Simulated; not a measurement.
# Magnetic state of EuCo2P2 from several starts

A self-consistent run ends on one state, which hangs on the start. Several orders of EuCo2P2 are therefore started and their energies compared.

Program: an electronic-structure code. Level of theory: LDA with U = 3.6 eV on Eu f; plane-wave spin-polarised DFT, collinear, default PAW files, self-consistent single point. Results are calculated unless marked as measured.

The experiments to compare with:

For EuCo2P2, ThCr2Si2-type body-centred tetragonal (earlier neutron study, 15 K), “NMR studies of the incommensurate helical antiferromagnet EuCo2P2 : determination of the antiferromagnetic propagation vector” (2017, arxiv:1706.06886) quotes earlier work: moment (ordered Eu moment) 6.9 μB [Literature neutron value at 15 K, not the zero-temperature limit].

### 1. Starting point

It takes space group I4/mmm (No. 139, tetragonal). Conventional cell: a = 3.782 Å, b = 3.782 Å, c = 10.870 Å, α = 90.00°, β = 90.00°, γ = 90.00°. Nearest to Eu lie 8 P at 3.12 Å and 8 Co at 3.31 Å. Co has 4 P at 2.19 Å and 4 Co at 2.67 Å and 4 Eu at 3.31 Å nearest. P has 4 Co at 2.19 Å and 4 Eu at 3.12 Å nearest. Farther neighbours are not listed.

Coordinates:

```cif
data_structure
_symmetry_space_group_name_H-M 'I4/mmm'
_symmetry_Int_Tables_number 139
_cell_length_a 3.7815
_cell_length_b 3.7815
_cell_length_c 10.8699
_cell_angle_alpha 90.000
_cell_angle_beta 90.000
_cell_angle_gamma 90.000
_cell_volume 155.44
loop_
_atom_site_label
_atom_site_type_symbol
_atom_site_symmetry_multiplicity
_atom_site_Wyckoff_symbol
_atom_site_fract_x
_atom_site_fract_y
_atom_site_fract_z
_atom_site_occupancy
Eu1 Eu 2 a 0.00000 0.00000 0.00000 1
Co1 Co 4 d 0.00000 0.50000 0.25000 1
P1 P 4 e 0.50000 0.50000 0.14790 1
```

### 2. Start 1: ferro +++

A self-consistent run from these starting moments shows which magnetic state they lead to.

All moments start parallel, the simplest order.

input.yaml reads:

```yaml
crystal:
  lattice:
    - [-1.8907567861, 1.8907567861, 5.4349555715]
    - [1.8907567861, -1.8907567861, 5.4349555715]
    - [1.8907567861, 1.8907567861, -5.4349555715]
  atoms:
    - { symbol: Eu, position: [0.0, 0.0, 0.0], spin: 7.0 }
    - { symbol: Co, position: [0.75, 0.25, 0.5], spin: 2.0 }
    - { symbol: Co, position: [0.25, 0.75, 0.5], spin: 2.0 }
    - { symbol: P, position: [0.64789882, 0.64789882, 0.0] }
    - { symbol: P, position: [0.35210118, 0.35210118, 0.0] }
magnetization:
  spin_polarized: true
kpoints:
  mp_grid: { grid: [14, 14, 14] }
hamiltonian:
  xc: lda
  hubbard:
    sites: [{ species: Eu, l: f, u_eff: 3.6 }]
    projectors: ortho-atomic
scf:
  occupations: { method: fermi_dirac, width: 0.15 }
checkpoint:
  write: ground.run
  compress: false
  write_wavefunctions: false
  write_every: 100000
```

Run with:

```console
> dft run input.yaml --threads 4 --pin off --max-ram 8192MiB --backend cpu --events-out ev --progress --plain --runs-dir out
```

Numbers of over 12 decimals in the logs are rounded to 6 here.

Log:

```text
basis.fft_grid_basis auto: the FFT boxes are laid along the combinations [[1, 0, 1], [0, 1, 1], [0, 0, 1]] of the cell's own vectors, 3.782, 3.782 and 6.057 Å long. The dense box has 27×27×45 points. Along the cell's own vectors, as sized, it would have 45×45×45, 2.78 times as many. Of the 16 symmetry operations that the crystal satisfies within crystal.symmetry.tolerance (time reversal apart; of a slab, those that k [...]
band count auto-derived: 45 (N_el = 61.0; filled up to band 31; 44 by the electrons, moments and atoms)
Engine: dft, aarch64-unknown-linux-gnu
Pseudopotentials: kind: paw
Pseudopotential: Eu, paw, valence charge 17, recommended cutoff 420 eV (normal), Eu.paw
Pseudopotential: Co, paw, valence charge 17, recommended cutoff 420 eV (normal), Co.paw
Pseudopotential: P, paw, valence charge 5, recommended cutoff 420 eV (normal), P.paw
Functional definition: SPW92
  exchange = slater_x
  correlation = pw_c
Crystal: 5 atoms, lattice volume = 77.719 Å³
Basis set: ecut = 420 eV, 1503 PW (Γ), FFT grids on a1+a3, a2+a3, a3
Bands: 45, of which v1, the nominal top of the filled ones, is band 31 counted from 1 (30 counted from 0)
Symmetry: 16 space group operations
Space group: I4/mmm (ITA 139), of the structure as read, at distance tolerance 4.3e-5 Å
Magnetic group: BNS 139.531 (UNI 1191), of the structure as read, at distance tolerance 4.3e-5 Å
k-points: 244 of 2744
Non-local potential: Eu, projectors of the file, l = 0: 3, l = 1: 2, l = 2: 2, l = 3: 3
Non-local potential: Co, projectors of the file, l = 0: 3, l = 1: 2, l = 2: 3, l = 3: 1
Non-local potential: P, projectors of the file, l = 0: 2, l = 1: 2, l = 2: 2
PAW form: soft (Blöchl's): semilocal exchange-correlation on the pseudo side does not see the compensation charge
PAW frozen core: Eu, regenerated for the run's functional, and the local potential with it (the file was generated under x = pbe(κ = 0.804, μ = 0.219515), c = pbe(β = 0.066725))
PAW frozen core: Co, regenerated for the run's functional, and the local potential with it (the file was generated under x = pbe(κ = 0.804, μ = 0.219515), c = pbe(β = 0.066725))
PAW frozen core: P, regenerated for the run's functional, and the local potential with it (the file was generated under x = pbe(κ = 0.804, μ = 0.219515), c = pbe(β = 0.066725))
PAW one-centre angular grid: Eu, 590 points (default); XC on 64 Gauss nodes
PAW one-centre angular grid: Co, 590 points (default); XC on 64 Gauss nodes
PAW one-centre angular grid: P, 110 points (default); XC on 64 Gauss nodes
Initial density: superposition of atomic densities (chi_scale 0.1, normalization cell)
Starting moments: Σ|m| = 4 μB on 2 of 5 sites
Initial wavefunctions: pseudopotential atomic-orbital guess
Functional: x = slater, c = lda
SCF iter   1: F=—  HF=-20147.860143 eV  |F-HF|=—  |Δ(HF+E_count)|=         —  Δρ=1.18e-1 (↑4.58e-2 ↓1.18e-1)  dr2=1.08e1  dr2_m=4.23e0  M=8.294 μB ∫|m|=8.417 μB  β_m=0.30  ethr=3.10e-3  ⟨swp⟩=6.2  Hψ=91527  notcnv=0  defer=219
preconditioner: auto → Kerker (q_TF=auto, 2.620 Å⁻¹)  [metal: Δε(μ)=0.002 eV  Ē_g=10.714 eV  σ=0.150 eV  W_gap=0.00  n_scr=32 (ndim 8)  ℏωp=27.6 eV  f_vac=0.000  D(μ)=2.76/eV (n_scr^D=24)]
spin=Collinear: Kerker preconditioning applied to the charge; magnetization (m = ρ↑ − ρ↓) channel mixes plain (no charge-response kernel on spin).
SCF iter   2: F=—  HF=-20147.548097 eV  |F-HF|=—  |Δ(HF+E_count)|=   3.12e-1  Δρ=7.43e-2 (↑7.43e-2 ↓4.01e-2)  dr2=2.03e0  dr2_m=1.94e0  M=8.453 μB ∫|m|=8.643 μB  β_m=0.39  ethr=3.10e-3  ⟨swp⟩=2.5  Hψ=39729  notcnv=0
SCF iter   3: F=—  HF=-20147.795723 eV  |F-HF|=—  |Δ(HF+E_count)|=   2.48e-1  Δρ=5.92e-2 (↑2.87e-2 ↓5.92e-2)  dr2=2.70e0  dr2_m=1.25e0  M=8.223 μB ∫|m|=8.383 μB  β_m=0.30  ethr=3.10e-3  ⟨swp⟩=2.3  Hψ=35593  notcnv=0  defer=1
SCF iter   4: F=—  HF=-20147.823528 eV  |F-HF|=—  |Δ(HF+E_count)|=   2.78e-2  Δρ=3.66e-2 (↑3.66e-2 ↓1.67e-2)  dr2=4.00e-1  dr2_m=4.44e-1  M=8.155 μB ∫|m|=8.333 μB  β_m=0.61  ethr=3.10e-3  ⟨swp⟩=1.8  Hψ=29950  notcnv=0
SCF iter   5: F=—  HF=-20148.173335 eV  |F-HF|=—  |Δ(HF+E_count)|=   3.50e-1  Δρ=1.75e-2 (↑1.75e-2 ↓4.57e-3)  dr2=1.54e-1  dr2_m=6.78e-2  M=7.716 μB ∫|m|=7.864 μB  β_m=0.57  ethr=6.55e-4  ⟨swp⟩=2.7  Hψ=42022  notcnv=0
SCF iter   6: F=—  HF=-20148.022116 eV  |F-HF|=—  |Δ(HF+E_count)|=   1.51e-1  Δρ=1.05e-2 (↑1.05e-2 ↓3.05e-3)  dr2=1.45e-1  dr2_m=2.29e-2  M=7.663 μB ∫|m|=7.782 μB  β_m=0.62  ethr=2.53e-4  ⟨swp⟩=2.5  Hψ=36317  notcnv=0
SCF iter   7: F=—  HF=-20148.011610 eV  |F-HF|=—  |Δ(HF+E_count)|=   1.05e-2  Δρ=4.84e-3 (↑3.73e-3 ↓4.84e-3)  dr2=1.81e-2  dr2_m=9.05e-3  M=7.583 μB ∫|m|=7.688 μB  β_m=0.81  ethr=2.38e-4  ⟨swp⟩=1.9  Hψ=28186  notcnv=0
SCF iter   8: F=—  HF=-20148.016154 eV  |F-HF|=—  |Δ(HF+E_count)|=   4.54e-3  Δρ=2.41e-3 (↑1.46e-3 ↓2.41e-3)  dr2=1.01e-3  dr2_m=2.47e-3  M=7.459 μB ∫|m|=7.555 μB  β_m=0.85  ethr=2.97e-5  ⟨swp⟩=2.2  Hψ=38999  notcnv=0
SCF iter   9: F=—  HF=-20148.017998 eV  |F-HF|=—  |Δ(HF+E_count)|=   1.84e-3  Δρ=2.82e-3 (↑2.82e-3 ↓4.26e-4)  dr2=4.94e-3  dr2_m=1.54e-3  M=7.367 μB ∫|m|=7.459 μB  β_m=0.85  ethr=1.65e-6  ⟨swp⟩=2.0  Hψ=41604  notcnv=0
SCF iter  10: F=—  HF=-20148.019199 eV  |F-HF|=—  |Δ(HF+E_count)|=   1.20e-3  Δρ=2.20e-3 (↑2.20e-3 ↓3.66e-4)  dr2=4.09e-3  dr2_m=8.88e-4  M=7.275 μB ∫|m|=7.364 μB  β_m=0.85  ethr=1.65e-6  ⟨swp⟩=2.0  Hψ=29109  notcnv=0
[...]
Initial density: handed on by an earlier stage of this run
Starting moments: Σ|m| = 4 μB on 2 of 5 sites; this step starts from the density that it was given
[...]
iteration 1: the SCF starts in the orbital order of the open f shells that the search before it chose, by its bands or by converging an SCF in each of two, with that order's moments; no other order was found more than 0.2 meV higher (one found slightly lower counts as degenerate)
preconditioner: auto → Kerker (q_TF=auto, 2.620 Å⁻¹)  [metal: Δε(μ)=0.002 eV  Ē_g=10.372 eV  σ=0.150 eV  W_gap=0.00  n_scr=32 (ndim 8)  ℏωp=27.6 eV  f_vac=0.000  D(μ)=4.62/eV (n_scr^D=32)]
spin=Collinear: Kerker preconditioning applied to the charge; magnetization (m = ρ↑ − ρ↓) channel mixes plain (no charge-response kernel on spin).
[...]
SCF iter   5: F=—  HF=-20148.022912 eV  |F-HF|=—  |Δ(HF+E_count)|=   1.03e-3  Δρ=4.39e-4 (↑4.39e-4 ↓4.06e-4)  dr2=2.12e-3  dr2_m=2.69e-6  M=7.192 μB ∫|m|=7.283 μB  β_m=0.51  ethr=1.64e-6  ⟨swp⟩=2.0  Hψ=32975  notcnv=0
SCF iter   6: F=—  HF=-20148.022437 eV  |F-HF|=—  |Δ(HF+E_count)|=   4.75e-4  Δρ=5.55e-4 (↑5.55e-4 ↓4.24e-4)  dr2=4.80e-4  dr2_m=1.27e-5  M=7.190 μB ∫|m|=7.281 μB  β_m=0.75  ethr=1.64e-6  ⟨swp⟩=2.0  Hψ=31903  notcnv=0  defer=1
SCF iter   7: F=—  HF=-20148.022497 eV  |F-HF|=—  |Δ(HF+E_count)|=   6.04e-5  Δρ=2.30e-4 (↑2.08e-4 ↓2.30e-4)  dr2=1.23e-4  dr2_m=4.15e-6  M=7.190 μB ∫|m|=7.281 μB  β_m=0.88  ethr=7.86e-7  ⟨swp⟩=2.0  Hψ=26690  notcnv=0  defer=3
SCF iter   8: F=—  HF=-20148.022524 eV  |F-HF|=—  |Δ(HF+E_count)|=   2.61e-5  Δρ=2.63e-4 (↑2.02e-4 ↓2.63e-4)  dr2=1.32e-4  dr2_m=1.19e-6  M=7.190 μB ∫|m|=7.281 μB  β_m=0.91  ethr=2.01e-7  ⟨swp⟩=1.5  Hψ=23771  notcnv=0  defer=4
SCF iter   9: F=—  HF=-20148.022517 eV  |F-HF|=—  |Δ(HF+E_count)|=   6.10e-6  Δρ=7.38e-5 (↑7.38e-5 ↓1.41e-5)  dr2=5.46e-6  dr2_m=7.21e-7  M=7.190 μB ∫|m|=7.281 μB  β_m=0.96  ethr=2.01e-7  ⟨swp⟩=2.4  Hψ=29223  notcnv=0  defer=2
SCF iter  10: F=—  HF=-20148.022518 eV  |F-HF|=—  |Δ(HF+E_count)|=   5.51e-7  Δρ=6.86e-5 (↑2.66e-5 ↓6.86e-5)  dr2=6.51e-6  dr2_m=3.68e-7  M=7.192 μB ∫|m|=7.283 μB  β_m=0.96  ethr=8.95e-9  ⟨swp⟩=2.0  Hψ=32349  notcnv=0  defer=2
SCF iter  11: F=—  HF=-20148.022518 eV  |F-HF|=—  |Δ(HF+E_count)|=   1.82e-7  Δρ=2.74e-5 (↑2.74e-5 ↓6.22e-6)  dr2=4.99e-7  dr2_m=1.68e-7  M=7.193 μB ∫|m|=7.284 μB  β_m=0.98  ethr=8.95e-9  ⟨swp⟩=1.6  Hψ=24288  notcnv=0  defer=1
SCF iter  12: F=—  HF=-20148.022518 eV  |F-HF|=—  |Δ(HF+E_count)|=   1.26e-7  Δρ=1.50e-5 (↑1.50e-5 ↓9.05e-6)  dr2=1.98e-7  dr2_m=2.93e-8  M=7.194 μB ∫|m|=7.285 μB  β_m=0.85  ethr=8.17e-10  ⟨swp⟩=2.0  Hψ=33288  notcnv=0  defer=1
SCF iter  13: F=—  HF=-20148.022518 eV  |F-HF|=—  |Δ(HF+E_count)|=   1.91e-8  Δρ=1.01e-5 (↑1.01e-5 ↓4.41e-6)  dr2=1.53e-7  dr2_m=1.31e-8  M=7.195 μB ∫|m|=7.286 μB  β_m=0.86  ethr=3.24e-10  ⟨swp⟩=2.0  Hψ=32805  notcnv=0  defer=1
SCF iter  14: F=-20148.022518 eV  HF=-20148.022518 eV  |F-HF|=8.97e-8  |Δ(HF+E_count)|=   4.51e-9  Δρ=8.34e-6 (↑8.34e-6 ↓3.86e-6)  dr2=9.96e-8  dr2_m=9.17e-9  M=7.195 μB ∫|m|=7.286 μB  ethr=1.64e-10  ⟨swp⟩=1.5  Hψ=46787  notcnv=0
SCF 1 converged in 14 iterations: F = -20148.022518 eV  dr2 = 9.96e-8
  greatest PAW one-centre occupation: 1.001 electrons in one spin orbital (limit 2), on the Co atom at site 2 (counted from 0), in its partial waves of l = 1
SCF converged after 27 iterations (13 of them in the search for the orbital order of the open f shells)
Magnetization: 7.1953 μB (34.0976 up, 26.9024 down)
Absolute magnetization: 7.2865 μB (∫|ρ↑−ρ↓|, with the PAW one-centre terms)
Spin contamination: 0.2479 ħ² per cell (⟨S²⟩ above its minimum at these occupations)
Per-site moments (μB) at R_I (Å): [(6.809829, 1.287003), (0.101098, 0.904371), (0.101098, 0.904371), (-0.015293, 0.904371), (-0.015293, 0.904371)]
Free energy (F): -20148.022518 eV
Harris-Foulkes:  -20148.022518 eV  (|F-HF|=8.97e-8)
Internal energy: -20147.690222 eV  (E = F + TS)
E sigma→0 (E₀):  -20147.856370 eV
Entropy (-TS):   -0.332296 eV (-66.459 meV/atom)
Fermi energy:    14.088905 eV
--- Per-component energies (eV) ---
  E_band       = -531.386567
  E_kinetic    = 1416.305236
  E_local      = -9882.637054  (includes V_loc(G=0)·N_el)
  E_nonlocal   = 1471.247164
  E_hartree    = 4222.693918
  E_xc         = -619.260998
  E_vxc        = -741.313681  (∫ρ·V_xc dr)
  E_hubbard    = 0.307730  (on-site DFT+U / exact-exchange correction)
  E_vhub       = -11.738635  (the Hubbard potential's part of the band-sum identity)
  E_paw        = -10177.323282  (= ΣΔE_a)
  E_vpaw       = -1228.618371  (= ΣTr[D̂ρ^β])
  E_aug_tail   = 0.000067  (compensation charges beyond the density's cutoff)
  E_ewald      = -6581.229095
  E_core_change = 2.206093  (= ΣΔE_core)
  E_smearing   = -0.332296  (= −TS)
  E_closure    = -0.000000  (closes the sum)
  Σ components = -20148.022518   (vs F -20148.022518, Δ=0.00e0)
Occupation matrices written to <dir>
```

Run time: 77 s. Hardware: 4 threads of Arm Neoverse V2, shared host; peak memory 1.6 GiB.

In the SCF lines HF is the Harris–Foulkes energy and dr2 the Hartree energy of the density residual, in eV; the loop may stop once dr2 is under the threshold and the program's other checks hold. Hψ counts applications of the Hamiltonian.

Site moment by atom:

| atom | site moment (μB) |
| --- | --- |
| Eu1 | 6.81 |
| Co2 | 0.10 |
| Co3 | 0.10 |
| P4 | -0.02 |
| P5 | -0.02 |

The run ends ferromagnetic, with moments up to 6.81 μB; some typed moments fell under 0.15 μB.

### 3. Start 2: ferri ++−

Opposed moments come next; the k mesh has the same density, so that energies compare.

input.yaml: that of step 2 with these lines changed.

```diff
@@ -8,3 +8,3 @@
     - { symbol: Co, position: [0.75, 0.25, 0.5], spin: 2.0 }
-    - { symbol: Co, position: [0.25, 0.75, 0.5], spin: 2.0 }
+    - { symbol: Co, position: [0.25, 0.75, 0.5], spin: -2.0 }
     - { symbol: P, position: [0.64789882, 0.64789882, 0.0] }
```

Log:

```text
[...]
Crystal: 5 atoms, lattice volume = 77.719 Å³
Basis set: ecut = 420 eV, 1503 PW (Γ), FFT grids on a1+a3, a2+a3, a3
Bands: 45, of which v1, the nominal top of the filled ones, is band 31 counted from 1 (30 counted from 0)
Symmetry: 8 space group operations
[...]
k-points: 244 of 2744 (time reversal used)
[...]
Starting moments: Σ|m| = 4 μB on 2 of 5 sites
[...]
SCF iter   1: F=—  HF=-20147.750932 eV  |F-HF|=—  |Δ(HF+E_count)|=         —  Δρ=9.82e-2 (↑9.82e-2 ↓9.70e-2)  dr2=1.19e1  dr2_m=5.15e0  M=6.653 μB ∫|m|=8.184 μB  β_m=0.30  ethr=3.10e-3  ⟨swp⟩=6.1  Hψ=92159  notcnv=0  defer=251
[...]
SCF iter  16: F=-20148.022518 eV  HF=-20148.022518 eV  |F-HF|=1.68e-8  |Δ(HF+E_count)|=   9.43e-9  Δρ=2.95e-6 (↑2.95e-6 ↓2.15e-6)  dr2=1.88e-8  dr2_m=2.01e-10  M=7.195 μB ∫|m|=7.286 μB  ethr=1.64e-10  ⟨swp⟩=1.8  Hψ=47747  notcnv=0
SCF 1 converged in 16 iterations: F = -20148.022518 eV  dr2 = 1.88e-8
[...]
SCF converged after 29 iterations (13 of them in the search for the orbital order of the open f shells)
Magnetization: 7.1954 μB (34.0977 up, 26.9023 down)
Absolute magnetization: 7.2866 μB (∫|ρ↑−ρ↓|, with the PAW one-centre terms)
[...]
Per-site moments (μB) at R_I (Å): [(6.809863, 1.287003), (0.101110, 0.904371), (0.101128, 0.904371), (-0.015293, 0.904371), (-0.015293, 0.904371)]
Free energy (F): -20148.022518 eV
[...]
Internal energy: -20147.690232 eV  (E = F + TS)
E sigma→0 (E₀):  -20147.856375 eV
Entropy (-TS):   -0.332286 eV (-66.457 meV/atom)
Fermi energy:    14.088919 eV
[...]
Occupation matrices written to <dir>
```

It took 2.1 min on 4 threads; peak memory 1.8 GiB; 8 min of CPU time.

Site moment by atom:

| atom | site moment (μB) |
| --- | --- |
| Eu1 | 6.81 |
| Co2 | 0.10 |
| Co3 | 0.10 |
| P4 | -0.02 |
| P5 | -0.02 |

The run ends ferromagnetic, with moments up to 6.81 μB; some typed moments fell under 0.15 μB.

### 4. Run 3 (antiferro q=(1/2,1/2,1/2) +−+−−+)

Wavevectors q are in fractions of the reciprocal vectors of the first cell as typed.

This order needs a doubled cell of 10 atoms.

input.yaml, the sections that differ from step 3:

```yaml
crystal:
  lattice:
    - [-3.7815135722, 3.7815135722, 10.869911143]
    - [0.0, 0.0, 10.869911143]
    - [0.0, 3.7815135722, 0.0]
  atoms:
    - { symbol: Eu, position: [0.0, 0.0, 0.0], spin: 7.0 }
    - { symbol: Eu, position: [0.5, 0.0, 0.0], spin: -7.0 }
    - { symbol: Co, position: [0.0, 0.25, 0.5], spin: 2.0 }
    - { symbol: Co, position: [0.5, 0.25, 0.5], spin: -2.0 }
    - { symbol: Co, position: [0.5, 0.75, 0.5], spin: -2.0 }
    - { symbol: Co, position: [0.0, 0.75, 0.5], spin: 2.0 }
    - { symbol: P, position: [0.0, 0.64789882, 0.0] }
    - { symbol: P, position: [0.5, 0.64789882, 0.0] }
    - { symbol: P, position: [0.0, 0.35210118, 0.0] }
    - { symbol: P, position: [0.5, 0.35210118, 0.0] }
kpoints:
  mp_grid: { grid: [7, 14, 14] }
# magnetization, hamiltonian, scf, checkpoint: as in step 3
```

Log:

```text
basis.fft_grid_basis auto: the FFT boxes are laid along the combinations [[1, -1, -1], [0, 1, 0], [0, 0, 1]] of the cell's own vectors, 3.782, 10.870 and 3.782 Å long. The dense box has 27×75×27 points. Along the cell's own vectors, as sized, it would have 81×75×27, 3.00 times as many. basis.fft_grid_basis: typed keeps the cell's own vectors: state it where this run's energies or levels are differenced outside the engine with another run's, or held beside a run that keeps those vectors.
[...]
SCF iter  12: F=—  HF=-40296.047560 eV  |F-HF|=—  |Δ(HF+E_count)|=   8.70e-4  Δρ=1.42e-3 (↑1.18e-3 ↓1.42e-3)  dr2=8.05e-3  dr2_m=5.77e-4  M=-0.007 μB ∫|m|=14.229 μB  β_m=0.60  ethr=2.00e-6  ⟨swp⟩=2.0  Hψ=79688  notcnv=0
SCF iter  13: F=—  HF=-40296.048461 eV  |F-HF|=—  |Δ(HF+E_count)|=   9.00e-4  Δρ=6.13e-4 (↑5.42e-4 ↓6.13e-4)  dr2=1.43e-3  dr2_m=1.96e-4  M=-0.007 μB ∫|m|=14.229 μB  β_m=0.30  ethr=2.00e-6  ⟨swp⟩=2.0  Hψ=72901  notcnv=0
SCF iter  14: F=—  HF=-40296.049925 eV  |F-HF|=—  |Δ(HF+E_count)|=   1.46e-3  Δρ=3.66e-4 (↑2.68e-4 ↓3.66e-4)  dr2=3.21e-4  dr2_m=6.31e-5  M=-0.006 μB ∫|m|=14.227 μB  β_m=0.66  ethr=1.18e-6  ⟨swp⟩=2.2  Hψ=85447  notcnv=0
```

Elapsed: 5 min, on 4 threads; peak memory 4.9 GiB.

Residual by cycle:

cycle, log10 residual and a bar from the least value:
```
        1        1.4 ##############################
        2        0.6 #########################
        3        0.9 ###########################
        5        0.1 ######################
        6       -0.3 ###################
        7        0.1 ######################
        8       -1.3 #############
        9       -1.9 ##########
       10       -2.6 #####
       12       -2.1 #########
       13       -2.8 ####
       14       -3.5
```

The run was cut off at its time limit.

After 14 cycles the residual stands at 3.2e-4.

(Continued in part 2 of 2.)

[Logs and program files are shortened in this print: banners, set-up blocks, solver, clock and traceback lines can be left out without a mark of their own.]

[Logs are printed without paths, hosts, clocks, repeated set-up lines and the standing remarks that a program may print on its own settings, such as how far it seeks lower states.]

[Hosts, paths, dates, database ids (printed as entryN), source tags and the programs' standing remarks are cut or masked in the printed files.]

[Where a cell is said to come from a database of computed structures, the database is the Materials Project.]
